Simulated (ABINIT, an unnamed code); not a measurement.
# KMgF3 (Pm-3m): Bethe-Salpeter spectra with ABINIT, part 3 of 3

Wanted: excitons and ε₂ of KMgF3 (Pm-3m), with cost.

ABINIT 10.8.3.22 (patched build) and the unnamed code; PBE and many-body steps on it, plane waves. Known limits of the many-body steps: not at the basis limit; coarse k mesh; bindings not settled in the k mesh.

So far. Step 13 (Empty states on the mesh, 4×4×4 mesh, 37 bands): On this mesh the gap is 7.538 eV.

**15. Screening cutoff above the file's**

Level of this step: Bethe-Salpeter equation on PBE with a scissors shift, plane waves, norm-conserving pseudopotentials (ABINIT).

The input, run.abi:

```
acell 3*1.0 Angstrom
rprim 
  3.985900000000 0.000000000000 0.000000000000
  0.000000000000 3.985900000000 0.000000000000
  0.000000000000 0.000000000000 3.985900000000
ntypat 3
znucl 19 12 9
natom 5
typat 1 2 3 3 3
xred 
  0.500000000000 0.500000000000 0.500000000000
  0.000000000000 0.000000000000 0.000000000000
  0.500000000000 0.000000000000 0.000000000000
  0.000000000000 0.500000000000 0.000000000000
  0.000000000000 0.000000000000 0.500000000000
pp_dirpath "pseudos"
pseudos "K.upf, Mg.upf, F.upf"
ecut 38
ngkpt 2 2 2
nshiftk 1
shiftk 0 0 0
kptopt 1
chksymbreak 0
istwfk *1
occopt 1
irdwfk 1
optdriver 99
bs_calctype 1
mbpt_sciss 3.959 eV
bs_loband 13
nband 22
bs_exchange_term 1
bs_coulomb_term 11
bs_coupling 0
bs_algorithm 1
bs_freq_mesh 0 15 0.1 eV
zcut 0.15 eV
ecuteps 10.8
ecutwfn 19
inclvkb 2
irdscr 1
indata_prefix "in"
outdata_prefix "out"
tmpdata_prefix "tmp"
```

The run is started by

```sh
> abinit run.abi > log
```

Numbers of over 12 decimals in the logs are rounded to 6 here.

Output:

```text
.Version 10.8.3.22 of ABINIT. v10.8.2 released Aug 2026.

 Symmetries : space group Pm -3 m (#221); Bravais cP (primitive cubic)
[... echo of the input left out ...]
== DATASET  1 ==================================================================
-   mpi_nproc: 1, omp_nthreads: -1 (-1 if OMP is not activated)

--- !DatasetInfo
iteration_state: {dtset: 1, }
dimensions: {natom: 5, nkpt: 4, mband: 22, nsppol: 1, nspinor: 1, nspden: 1, mpw: 1743, }
cutoff_energies: {ecut:  19.0, pawecutdg:  -1.0, }
electrons: {nelect:   4.00000000E+01, charge:   0.00000000E+00, occopt:   1.00000000E+00, tsmear:   1.00000000E-02, }

 Exciton: Calculation of dielectric properties by solving the Bethe-Salpeter equation
 in frequency domain and reciprocal space on a transitions basis set.
 Based on a program developed by L. Reining, V. Olevano, F. Sottile,
 S. Albrecht, and G. Onida. Incorporated in ABINIT by M. Giantomassi.

.Using double precision arithmetic ; gwpc =  8

[... cell and pseudopotentials left out ...]
--------------------------------------------------------------------------------

 ==== K-mesh for the wavefunctions ====
 Number of points in the irreducible wedge :     4
[... list of points left out ...]
 Together with 48 symmetry operations and time-reversal symmetry
 yields     8 points in the full Brillouin Zone.

 ==== Q-mesh for the screening function ====
 Number of points in the irreducible wedge :     4
[... list of points left out ...]
 Together with 48 symmetry operations and time-reversal symmetry
 yields     8 points in the full Brillouin Zone.

 vcoul_init : cutoff-mode = AUXILIARY_FUNCTION
 q-points for optical limit:   1
     1)      0.000010    0.000020    0.000030
 setmesh: FFT mesh size selected  =    24x   24x   24
[...]
average of density, n =  0.093405
 r_s =    1.3672
 omega_plasma =   29.4809 [eV]

. Writing resonant excitonic Hamiltonian on file out_BSR; file size=   0.00 [Gb].
 Direct diagonalization of the resonant excitonic Hamiltonian, Matrix size= 128
. Using LAPACK sequential version.
 Excitonic eigenvalues in eV up to n=   32
   9.18675   9.18983   9.19210   9.48578   9.48852   9.49449  11.25085  11.31791
  11.86855  11.88474  11.90810  11.92915  12.01433  12.04378  12.15782  12.17932
  12.19252  12.30030  12.31552  12.32795  12.32810  12.32815  12.32869  12.32883
  12.32921  12.37194  12.45062  12.45272  12.45283  12.48684  12.50148  12.55389

 First excitonic eigenvalue=    9.19 [eV]
 Last  excitonic eigenvalue=   15.93 [eV]

 GW  direct gap      11.64  0.00 [eV]
 EXC direct gap       9.19  0.00 [eV]
 EXC binding energy   2.45  0.00 [eV]

 Excitonic eigenvalues up to the GW energy gap [eV]
  1 (  9.19  0.00)
  2 (  9.19  0.00)
  3 (  9.19  0.00)
[...]
7 ( 11.25  0.00)
  8 ( 11.32  0.00)

 Macroscopic dielectric function:
 omega [eV] <KS_RPA_nlf>  <GW_RPA_nlf>  <BSE>
   0.0000   1.3014   0.0000   1.2143   0.0000   1.2825   0.0000
   0.1000   1.3014   0.0001   1.2144   0.0000   1.2825   0.0001
   0.2000   1.3015   0.0002   1.2144   0.0001   1.2826   0.0002
[...]
0.8000   1.3035   0.0008   1.2151   0.0003   1.2842   0.0006
   0.9000   1.3041   0.0009   1.2153   0.0003   1.2847   0.0007

 Writing KS-RPA macroscopic dielectric function without local fields to file: out_RPA_NLF_MDF
 Writing GW-RPA macroscopic dielectric function without local fields to file: out_GW_NLF_MDF
 Writing EXC Macroscopic dielectric function to file: out_EXC_MDF

== END DATASET(S) ==============================================================
================================================================================

 -outvars: echo values of variables after computation  --------
           etotal      0.0000000000E+00
            nband          22
             nkpt           4
          spgroup         221
 [... the other variables as echoed above ...]

 Calculation completed.
```

The run ended normally, though the input holds a fault or crude settings.

The fault put into this input: screening cutoff above the file's.

**16. The runs together**

```tsv
run	mesh	transitions	broadening (eV)	direct gap (eV)	lowest state (eV)	binding (eV)	mesh cell's term (eV)	tallest peak (eV)	height
excitons	2×2×2	432	0.15	11.639	9.123	2.515	2.568	11.70	6.43
triplet (no exchange term)	2×2×2	216	0.15	11.639	9.100	2.539	2.568	-	-
beyond Tamm-Dancoff	2×2×2	216	0.15	11.639	9.150	2.489	2.568	11.80	5.72
RPA with local fields (no direct term)	2×2×2	432	0.15	11.639	-	-	-	15.00	4.02
model screening	2×2×2	432	0.15	11.639	-	-	2.449	11.80	6.29
denser, shifted k mesh (4×4×4)	4×4×4	3456	0.15	11.817	-	-	1.225	10.10	5.66
denser, shifted k mesh (4×4×4)	4×4×4	3456	0.15	11.817	-	-	1.225	10.10	5.66
```

**17. What came out**

```json
{
  "excitons": "lowest state 9.123 eV (not settled in the k mesh)",
  "triplet (no exchange term)": "lowest state 9.100 eV (not settled in the k mesh)",
  "beyond Tamm-Dancoff": "lowest state 9.150 eV (not settled in the k mesh)",
  "RPA with local fields (no direct term)": "tallest peak 15.0 eV",
  "model screening": "tallest peak 11.8 eV",
  "denser, shifted k mesh (4×4×4)": "tallest peak 10.1 eV"
}
```

What this shows: On the 2×2×2 mesh the lowest exciton lies at 9.123 eV, 2.515 eV below the direct gap; one cell of the mesh carries a screened Coulomb term of 2.57 eV, so this binding is not shown settled. Triplet (no exchange term), against «excitons (2×2×2)»: the lowest state moves by −0.024 eV (keys changed: nband, bs_exchange_term and bs_freq_mesh). Triplets are dark. Beyond Tamm-Dancoff, against «excitons (2×2×2)»: the lowest state moves by +0.027 eV (keys changed: nband, bs_coupling and bs_freq_mesh). RPA with local fields (no direct term), against «excitons (2×2×2)»: the tallest peak goes from 11.70 eV to 15.00 eV (keys changed: bs_coulomb_term, bs_algorithm, bs_haydock_niter and bs_haydock_tol). Model screening, against «excitons (2×2×2)»: the tallest peak goes from 11.70 eV to 11.80 eV (keys changed: bs_coulomb_term, bs_algorithm, irdscr, mdf_epsinf, irdden, bs_haydock_niter and bs_haydock_tol). Denser, shifted k mesh (4×4×4), against «model screening (2×2×2)»: the tallest peak goes from 11.80 eV to 10.10 eV (keys changed: ngkpt, shiftk, kptopt and ecuteps). Denser, shifted k mesh (4×4×4), against «denser, shifted k mesh (4×4×4)»: the tallest peak stays. For «beyond Tamm-Dancoff» the program prints the energy to 0.01 eV alone, so further digits and smaller shifts mean nothing. A rigid shift treats all transitions alike. In the G0W0 table the openings from the upper filled bands to the empty bands at the same k run from +3.99 to +4.91 eV (median +4.83), where the shift is +3.96 eV, so peaks stand off by such differences. Lines within a few meV of each other can be one level split by numerical noise, or distinct levels. Screening is static and electronic alone, and only transitions inside the band window count. The 2×2×2 mesh is coarse for this cell, which bears on the long-range parts of exchange and screening.

[Paths, hosts, dates, memory and timing lines, banners, echoed tables and standing remarks are left out of the program output.]

[Logs are printed without paths, hosts, clocks, repeated set-up lines and the standing remarks that a program may print on its own settings, such as how far it seeks lower states.]

[Runs of the session that timed out or met a known fault of the program may be left out.]

[Hosts, paths, dates, database ids (printed as entryN), source tags and the programs' standing remarks are cut or masked in the printed files.]

[G0W0 gaps are taken among the corrected bands and points alone; a level outside them can change the order at an edge.]

[Where the unnamed code stands beside ABINIT at settings called matched, ABINIT's density can come from a denser mesh and the files from another edition; pairs whose starting gaps differed by over 0.03 eV were left out, so agreement reads better than it is.]
